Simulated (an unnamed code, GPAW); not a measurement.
## Second-order optical response of CdHOF (model structure)

How strongly does CdHOF (model structure) double the frequency of light? The structure is a model built here, which may or may not match a known phase. The cell is first relaxed with the unnamed code.

Main program and level: GPAW 26.7.0; DFT, RPBE, plane-wave PAW (GPAW data sets), scalar-relativistic, independent-particle second-harmonic generation.

## Step 1: Set-up

The cell holds 4 atoms: 1 Cd, 1 F, 1 O and 1 H. Cell: a = 3.232 Å, b = 3.232 Å, c = 29.876 Å, α = 90.0°, β = 90.0°, γ = 60.0°. All Cl replaced by F in a single layer of CdHClO. Vacuum lies along c. The height across the vacuum is the one that the program set for its solve, not the one typed.

## Step 2: Relaxation

Spectra hang on bond lengths, so the cell is first brought to its minimum.

This step: DFT, RPBE, plane-wave PAW, default files, scalar-relativistic, relaxation (unnamed code).

File input.yaml:

```yaml
crystal:
  lattice:
    - [3.2320758, 0.0, 0.0]
    - [1.6160379, 2.79905975, 0.0]
    - [0.0, 0.0, 19.44460935]
  atoms:
    - { symbol: Cd, position: [0.0, 0.0, 0.49826459] }
    - { symbol: F, position: [0.33333333, 0.33333333, 0.42188363] }
    - { symbol: O, position: [0.66666667, 0.66666667, 0.5359841] }
    - { symbol: H, position: [0.66666667, 0.66666667, 0.57811637] }
  periodic: [true, true, false]
kpoints:
  mp_grid: { grid: [8, 8, 1] }
scf:
  occupations: { method: fermi_dirac, width: 0.05 }
hamiltonian:
  xc: rpbe
output:
  forces: true
  stress: true
  write_density: true
  write_potential: true
  elf: true
  volumetric_format: npy
relax:
  f_tol: 0.02
  max_steps: 50
  cell: {}
```

Command:

```bash
dft run input.yaml --threads 1 --pin off --max-ram 4096MiB --backend cpu --events-out ev --progress --plain --runs-dir out
```

Numbers of over 12 decimals in the logs are rounded to 6 here.

The log of the run:

```text
[...]
cell:  # Å, volume = 339.5463 Å³
    - [3.622635, 1.4453608713997464e-17, 0]
    - [1.811318, 3.137294, 0]
    - [0, 0, 29.875769]
  atoms:
    - { symbol: Cd, position: [-6.661796608390016e-18, 2.949029909160572e-17, 0.313296] }
    - { symbol: F, position: [0.333333, 0.333333, 0.279129] }
    - { symbol: O, position: [0.666667, 0.666667, 0.349574] }
    - { symbol: H, position: [0.666667, 0.666667, 0.381989] }
[key lines of the parts left out:]
SCF converged after 9 iterations
Free energy (F): -9658.878256 eV
Fermi energy:    -4.977137 eV
P = ½ c Tr σ = 0.0042 N/m
```

It took 77 s on 1 thread of Arm Neoverse V2, shared host; peak memory 0.47 GiB.

With the open boundary the program solves in a cell lengthened to 29.9 Å along the normal; volumes below are of that cell.

The steps of the relaxation:

| step | energy less that of the first step (eV) | largest force component (eV/Å) | volume (Å³) |
| --- | --- | --- | --- |
| 1 | 0.0000 | 12.6235 | 270.28 |
| 2 | -2.1674 | 2.7632 | 282.08 |
| 3 | -2.7622 | 0.5831 | 302.39 |
| 4 | -2.8314 | 0.2938 | 318.71 |
| 5 | -2.8335 | 0.0643 | 322.74 |
| 6 | -2.8336 | 0.0166 | 322.67 |
| 7* | -2.9329 | 0.0066 | 322.67 |
| 8 | -2.9493 | 0.0105 | 332.98 |
| 9 | -2.9474 | 0.1361 | 339.50 |
| 10 | -2.9481 | 0.0301 | 339.00 |
| 11 | -2.9483 | 0.0001 | 338.86 |
| 12* | -2.9598 | 0.0032 | 338.86 |
| 13 | -2.9595 | 0.0015 | 339.55 |
| 14* | -2.9599 | 0.0016 | 339.55 |

Relaxation steps marked * repeat the geometry before them on a plane-wave basis chosen anew for their cell, so energy and pressure can jump there.

The run keeps the 6 symmetry operations that it works with, so distortions that break them were not tested.

| cell as run | before | after | change |
| --- | --- | --- | --- |
| a (Å) | 3.232 | 3.623 | +12.1 % |
| b (Å) | 3.232 | 3.623 | +12.1 % |

The atoms that moved most (Å, along periodic axes as changes of fractional coordinates times the final cell, across vacuum about the mean position):

| atom | dx | dy | dz | length |
| --- | --- | --- | --- | --- |
| Cd1 | 0.000 | 0.000 | -0.329 | 0.329 |
| H4 | 0.000 | 0.000 | 0.171 | 0.171 |
| F2 | 0.000 | 0.000 | 0.136 | 0.136 |
| O3 | 0.000 | 0.000 | 0.022 | 0.022 |

Final coordinates:

```xyz
4
Lattice="3.6226 0.0000 0.0000 1.8113 3.1373 0.0000 0.0000 0.0000 29.8758" Properties=species:S:1:pos:R:3
Cd    0.0000    0.0000    9.3600
F     1.8113    1.0458    8.3392
O     3.6226    2.0915   10.4438
H     3.6226    2.0915   11.4122
```

The relaxation ends with a largest force component of 0.0016 eV/Å.

## Step 3: Ground state

First the ground state: is it a metal or has it a gap?

This step: DFT, RPBE, plane-wave PAW (GPAW data sets), scalar-relativistic, ground state (GPAW 26.7.0).

The cell differs from the one that the last finished run ended in (c 29.876 → 19.445 Å).

File gs.py:

```python
from ase import Atoms
from ase.dft.bandgap import bandgap
from gpaw import GPAW, PW, FermiDirac

atoms = Atoms(['Cd', 'F', 'O', 'H'],
              cell=[[3.62263540, 0.00000000, 0.00000000],
                    [1.81131770, 3.13729429, 0.00000000],
                    [0.00000000, 0.00000000, 19.44460935]],
              scaled_positions=[[1.00000000, 0.00000000, 0.47347552],
                                [0.33333333, 0.33333333, 0.42097976],
                                [0.66666667, 0.66666667, 0.52921563],
                                [0.66666667, 0.66666667, 0.57902024]],
              pbc=[True, True, False])
atoms.calc = GPAW(mode=PW(500), xc='RPBE', kpts={'size': (7, 7, 1), 'gamma': True},
                  occupations=FermiDirac(0.05), maxiter=150, txt='gs.txt')
print('energy (eV)', atoms.get_potential_energy())
print('Fermi level (eV)', atoms.calc.get_fermi_level())
print('valence electrons', atoms.calc.get_number_of_electrons())
print('gap (eV)', bandgap(atoms.calc, output=None)[0])
print('direct gap (eV)', bandgap(atoms.calc, direct=True, output=None)[0])
atoms.calc.write('gs.gpw')
```

Command:

```bash
OMP_NUM_THREADS=1 python gs.py
```

The log of the run:

```text
__  _  _
 | _ |_)|_||  |
 |__||  | ||/\| - 26.7.0

Versions:
  Python: 3.12.14
  ASE:    3.29.0
  Numpy:  2.5.5
  Scipy:  1.18.1
  Libxc:  7.0.0

Input parameters:
  mode=PW(ecut=500.0),
  kpts=MonkhorstPack(size=(7, 7, 1), gamma=True),
  maxiter=150,
  occupations=Occupations(name='fermi-dirac', width=0.05, fixmagmom=False),
  xc=XC(name='RPBE')

Diagonalizing LCAO Hamiltonian
Converting LCAO to pw mode

[...]
|          6 |        -9.868 |     2.000 |
[...]
|         16 |         2.161 |     0.000 |
|         17 |         2.447 |     0.000 |

Gap: 2.801 eV
Transition (v -> c):
  (s=0, k=0, n=12, [0.00, 0.00, 0.00]) -> (s=0, k=0, n=13, [0.00, 0.00, 0.00])
No difference between direct/indirect transitions
vacuum-level: 1.791  # V

--- standard output ---
energy (eV) -15.538812
Fermi level (eV) -3.563478
valence electrons 26.0
gap (eV) 2.800577
direct gap (eV) 2.800577
[key lines of the parts left out:]
Converged in 10 steps
Free energy:     -15.538812
dipole moment: (6.165697, -9.916886, 0.242309)  # |e|*Ang
```

This step gave:

* energy: -15.54 eV
* Fermi energy: -3.563 eV
* gap on the k-mesh: 2.801 eV
* direct gap on the mesh: 2.801 eV
* electrons: 26

There is a gap, 2.80 eV on this mesh (points off the mesh can give less).

## Step 4: Momentum matrix elements

First the matrix elements, on the mesh without point-group folding.

This step: DFT, RPBE, plane-wave PAW (GPAW data sets), scalar-relativistic, bands at fixed density, momentum matrix elements (GPAW 26.7.0).

File nlo.py:

```python
from ase.dft.bandgap import bandgap
from gpaw import GPAW, FermiDirac
from gpaw.nlopt.matrixel import make_nlodata

calc = GPAW('gs.gpw').fixed_density(kpts={'size': (18, 18, 1), 'gamma': True}, nbands=35, convergence={'bands': 29},
                                    occupations=FermiDirac(0.001), symmetry={'point_group': False, 'time_reversal': True}, txt='nlo.txt')
print('gap (eV)', bandgap(calc, output=None)[0])
print('direct gap (eV)', bandgap(calc, direct=True, output=None)[0])
print('top band over the Fermi level (eV)', min(calc.get_eigenvalues(kpt=k)[28] for k in range(len(calc.get_ibz_k_points()))) - calc.get_fermi_level())
calc.write('nlo.gpw', mode='all')
make_nlodata('nlo.gpw', ni=0, nf=29).write('mml.npz')
```

Command:

```bash
OMP_NUM_THREADS=1 python nlo.py
```

The log of the run:

```text
Diagonalizing LCAO Hamiltonian
Converting LCAO to pw mode
convergence criteria:
- Maximum integral of absolute [eigenst]ate change: 4e-08 eV^2 / valence electron
maximum number of iterations: 150

SCF iterations
|iter     |      energy | eigst |  dens |
|iter:   1||             | +2.82 |       |
|iter:   2||             | +1.56 |       |
|iter:   3||             | +0.35 |       |
[...]
|iter:   8||             | -5.68 |       |
|iter:   9||             | -6.65 |       |
|iter:  10||             | -7.48c|       |
SCF steps: 10
  __  _  _
 | _ |_)|_||  |
[...]
Python: 3.12.14
  ASE:    3.29.0
  Numpy:  2.5.5
  Scipy:  1.18.1
  Libxc:  7.0.0

Input parameters:
  mode=PW(ecut=500.0),
  convergence={'bands': 29},
  gpts=array([ 20,  20, 105]),
  kpts=MonkhorstPack(size=(18, 18, 1), gamma=True),
  maxiter=150,
  nbands=35,
  occupations=Occupations(name='fermi-dirac', width=0.001, fixmagmom=False),
  parallel={},
  symmetry=Symmetry(point_group=False),
  xc=XC(name='RPBE')

--- standard output ---
gap (eV) 2.800577
direct gap (eV) 2.800577
top band over the Fermi level (eV) 11.841722
Calculating momentum matrix elements for spin channel 0.
```

## Step 5: Second-harmonic generation

χ(2) couples two photons to one and vanishes in a crystal with a centre of inversion.

This step: DFT, RPBE, plane-wave PAW (GPAW data sets), scalar-relativistic, independent-particle second-harmonic generation (GPAW 26.7.0).

File shg.py:

```python
import numpy as np
from gpaw.mpi import world
from gpaw.nlopt.basic import NLOData
from gpaw.nlopt.shg import get_shg

nlodata = NLOData.load('mml.npz', comm=world)
w = np.linspace(0.05, 6, 121)
for pol in ['xxy', 'xxz', 'zxx', 'zzz']:
    x = get_shg(nlodata, freqs=w, eta=0.05, pol=pol, eshift=0.5, gauge='lg', out_name=f'shg_{pol}.npy')
    np.savetxt(f'shg_{pol}.txt', np.c_[w, x[1].real * 1e12, x[1].imag * 1e12], fmt='%.5g', header='eV, Re and Im chi(2) in pm/V')
```

Command:

```bash
OMP_NUM_THREADS=1 python shg.py
```

The log of the run:

```text

--- standard output ---
Calculating SHG spectrum (in 1 cores).
Calculation in the lg gauge for element xxy.

Calculating SHG spectrum (in 1 cores).
Calculation in the lg gauge for element xxz.

Calculating SHG spectrum (in 1 cores).
Calculation in the lg gauge for element zxx.

Calculating SHG spectrum (in 1 cores).
Calculation in the lg gauge for element zzz.
```

Read-outs, printed or worked out from the files:

- largest chi(2) component at low energy: 1.341 nm pm/V
- largest chi(2) at a resonance: 29.85 nm pm/V

|χ(2)(−2ω;ω,ω)| against pump photon energy; values in nm pm/V:

| pump photon energy (eV) | xxy | xxz | zxx | zzz |
| --- | --- | --- | --- | --- |
| 0.25 | 0.915 | 0.907 | 0.238 | 1.35 |
| 0.50 | 0.932 | 0.914 | 0.244 | 1.38 |
| 0.75 | 0.951 | 0.918 | 0.261 | 1.44 |
| 1.00 | 0.949 | 0.903 | 0.305 | 1.53 |
| 1.25 | 0.824 | 0.800 | 0.427 | 1.67 |
| 1.50 | 0.537 | 0.424 | 0.857 | 1.88 |
| 1.75 | 7.48 | 5.16 | 2.52 | 2.16 |
| 2.00 | 10.7 | 5.41 | 3.66 | 2.44 |
| 2.25 | 16.2 | 5.98 | 6.63 | 3.24 |
| 2.50 | 22.2 | 11.6 | 16.0 | 5.50 |
| 2.75 | 18.8 | 11.4 | 15.0 | 4.53 |
| 3.00 | 14.7 | 6.31 | 13.4 | 4.36 |
| 3.25 | 15.5 | 8.55 | 15.4 | 4.42 |
| 3.50 | 9.34 | 4.93 | 8.43 | 4.72 |
| 3.75 | 9.62 | 10.1 | 7.54 | 4.60 |
| 4.00 | 7.66 | 5.79 | 6.82 | 5.53 |
| 4.25 | 5.69 | 2.40 | 15.5 | 9.24 |
| 4.50 | 5.33 | 3.50 | 10.6 | 12.5 |
| 4.75 | 1.83 | 1.99 | 16.4 | 11.2 |
| 5.00 | 8.72 | 8.16 | 6.51 | 7.01 |
| 5.25 | 9.83 | 5.14 | 6.44 | 5.55 |
| 5.50 | 29.1 | 6.33 | 5.87 | 1.96 |
| 5.75 | 11.4 | 8.24 | 0.927 | 6.71 |
| 6.00 | 4.76 | 5.42 | 3.81 | 3.33 |

## Step 6: Scissors in SHG of 1.5 eV

A scissors shift moves all empty bands up rigidly, as a cheap stand-in for the quasiparticle correction.

File shg.py:

```python
import numpy as np
from gpaw.mpi import world
from gpaw.nlopt.basic import NLOData
from gpaw.nlopt.shg import get_shg

nlodata = NLOData.load('mml.npz', comm=world)
w = np.linspace(0.05, 6, 121)
for pol in ['xxy', 'xxz']:
    x = get_shg(nlodata, freqs=w, eta=0.05, pol=pol, eshift=1.5, gauge='lg', out_name=f'shg_{pol}.npy')
    np.savetxt(f'shg_{pol}.txt', np.c_[w, x[1].real * 1e12, x[1].imag * 1e12], fmt='%.5g', header='eV, Re and Im chi(2) in pm/V')
```

Command:

```bash
OMP_NUM_THREADS=1 python shg.py
```

The log of the run:

```text

--- standard output ---
Calculating SHG spectrum (in 1 cores).
Calculation in the lg gauge for element xxy.

Calculating SHG spectrum (in 1 cores).
Calculation in the lg gauge for element xxz.
```

Read-outs, printed or worked out from the files:

| Quantity | Value |
| --- | --- |
| largest chi(2) component at low energy | 0.7150 nm pm/V |
| largest chi(2) at a resonance | 18.42 nm pm/V |

|χ(2)(−2ω;ω,ω)| against pump photon energy; values in nm pm/V:

| pump photon energy (eV) | xxy | xxz |
| --- | --- | --- |
| 0.2 | 0.655 | 0.717 |
| 0.4 | 0.664 | 0.722 |
| 0.6 | 0.679 | 0.730 |
| 0.8 | 0.699 | 0.741 |
| 1.0 | 0.725 | 0.755 |
| 1.2 | 0.754 | 0.768 |
| 1.4 | 0.780 | 0.776 |
| 1.6 | 0.784 | 0.762 |
| 1.8 | 0.700 | 0.675 |
| 2.0 | 0.412 | 0.389 |
| 2.2 | 4.39 | 3.57 |
| 2.4 | 5.85 | 4.42 |
| 2.6 | 8.18 | 4.87 |
| 2.8 | 13.2 | 5.64 |
| 3.0 | 14.8 | 9.20 |
| 3.2 | 12.4 | 10.3 |
| 3.4 | 8.01 | 6.99 |
| 3.6 | 9.09 | 5.98 |
| 3.8 | 8.37 | 4.93 |
| 4.0 | 9.58 | 2.37 |
| 4.2 | 10.0 | 5.61 |
| 4.4 | 11.2 | 6.15 |
| 4.6 | 9.30 | 3.01 |
| 4.8 | 5.10 | 1.17 |
| 5.0 | 4.94 | 1.96 |
| 5.2 | 2.93 | 2.85 |
| 5.4 | 9.15 | 4.49 |
| 5.6 | 5.29 | 2.87 |
| 5.8 | 9.09 | 3.36 |
| 6.0 | 14.3 | 3.51 |

The low-energy χ(2) xxy goes from 0.910 to 0.652 nm pm/V.

## Step 7: Results

| Item | Value |
| --- | --- |
| largest chi(2) component at low energy (second-harmonic generation, zzz, scissors 0.5 eV) | 1.34 nm pm/V |
| largest chi(2) component at low energy (scissors in SHG of 1.5 eV, xxz) | 0.715 nm pm/V |

In words: χ(2) at low energy, read on the largest component that both runs hold, moves in “scissors in SHG of 1.5 eV” (-28 %). The largest component at low energy is 1.34 nm pm/V with a scissors shift of 0.5 eV; the highest resonance of the components run reaches 30 nm pm/V on the program's fine grid, a height that hangs on mesh and broadening. Heights and fine structure depend on the k-mesh and the broadening typed. These are independent-particle sums without local fields or excitons; the scissors shift is typed, and χ(2) falls as the gap grows. The scripts print values over the cell's volume; the tables give them times the cell height, 1.94 nm. Far below the gap xxz and zxx should agree (Kleinman symmetry); they don't here, so these values are doubtful. Besides steps told in other documents, this task had 1 run with a known fault of program or setting; those not told in a step above aren't shown.

[Machine, clock and banner lines and Python warnings are left out of the logs.]

[Logs are printed without paths, hosts, clocks, repeated set-up lines and the standing remarks that a program may print on its own settings, such as how far it seeks lower states.]

[Hosts, paths, dates, database ids (printed as entryN), source tags and the programs' standing remarks are cut or masked in the printed files.]
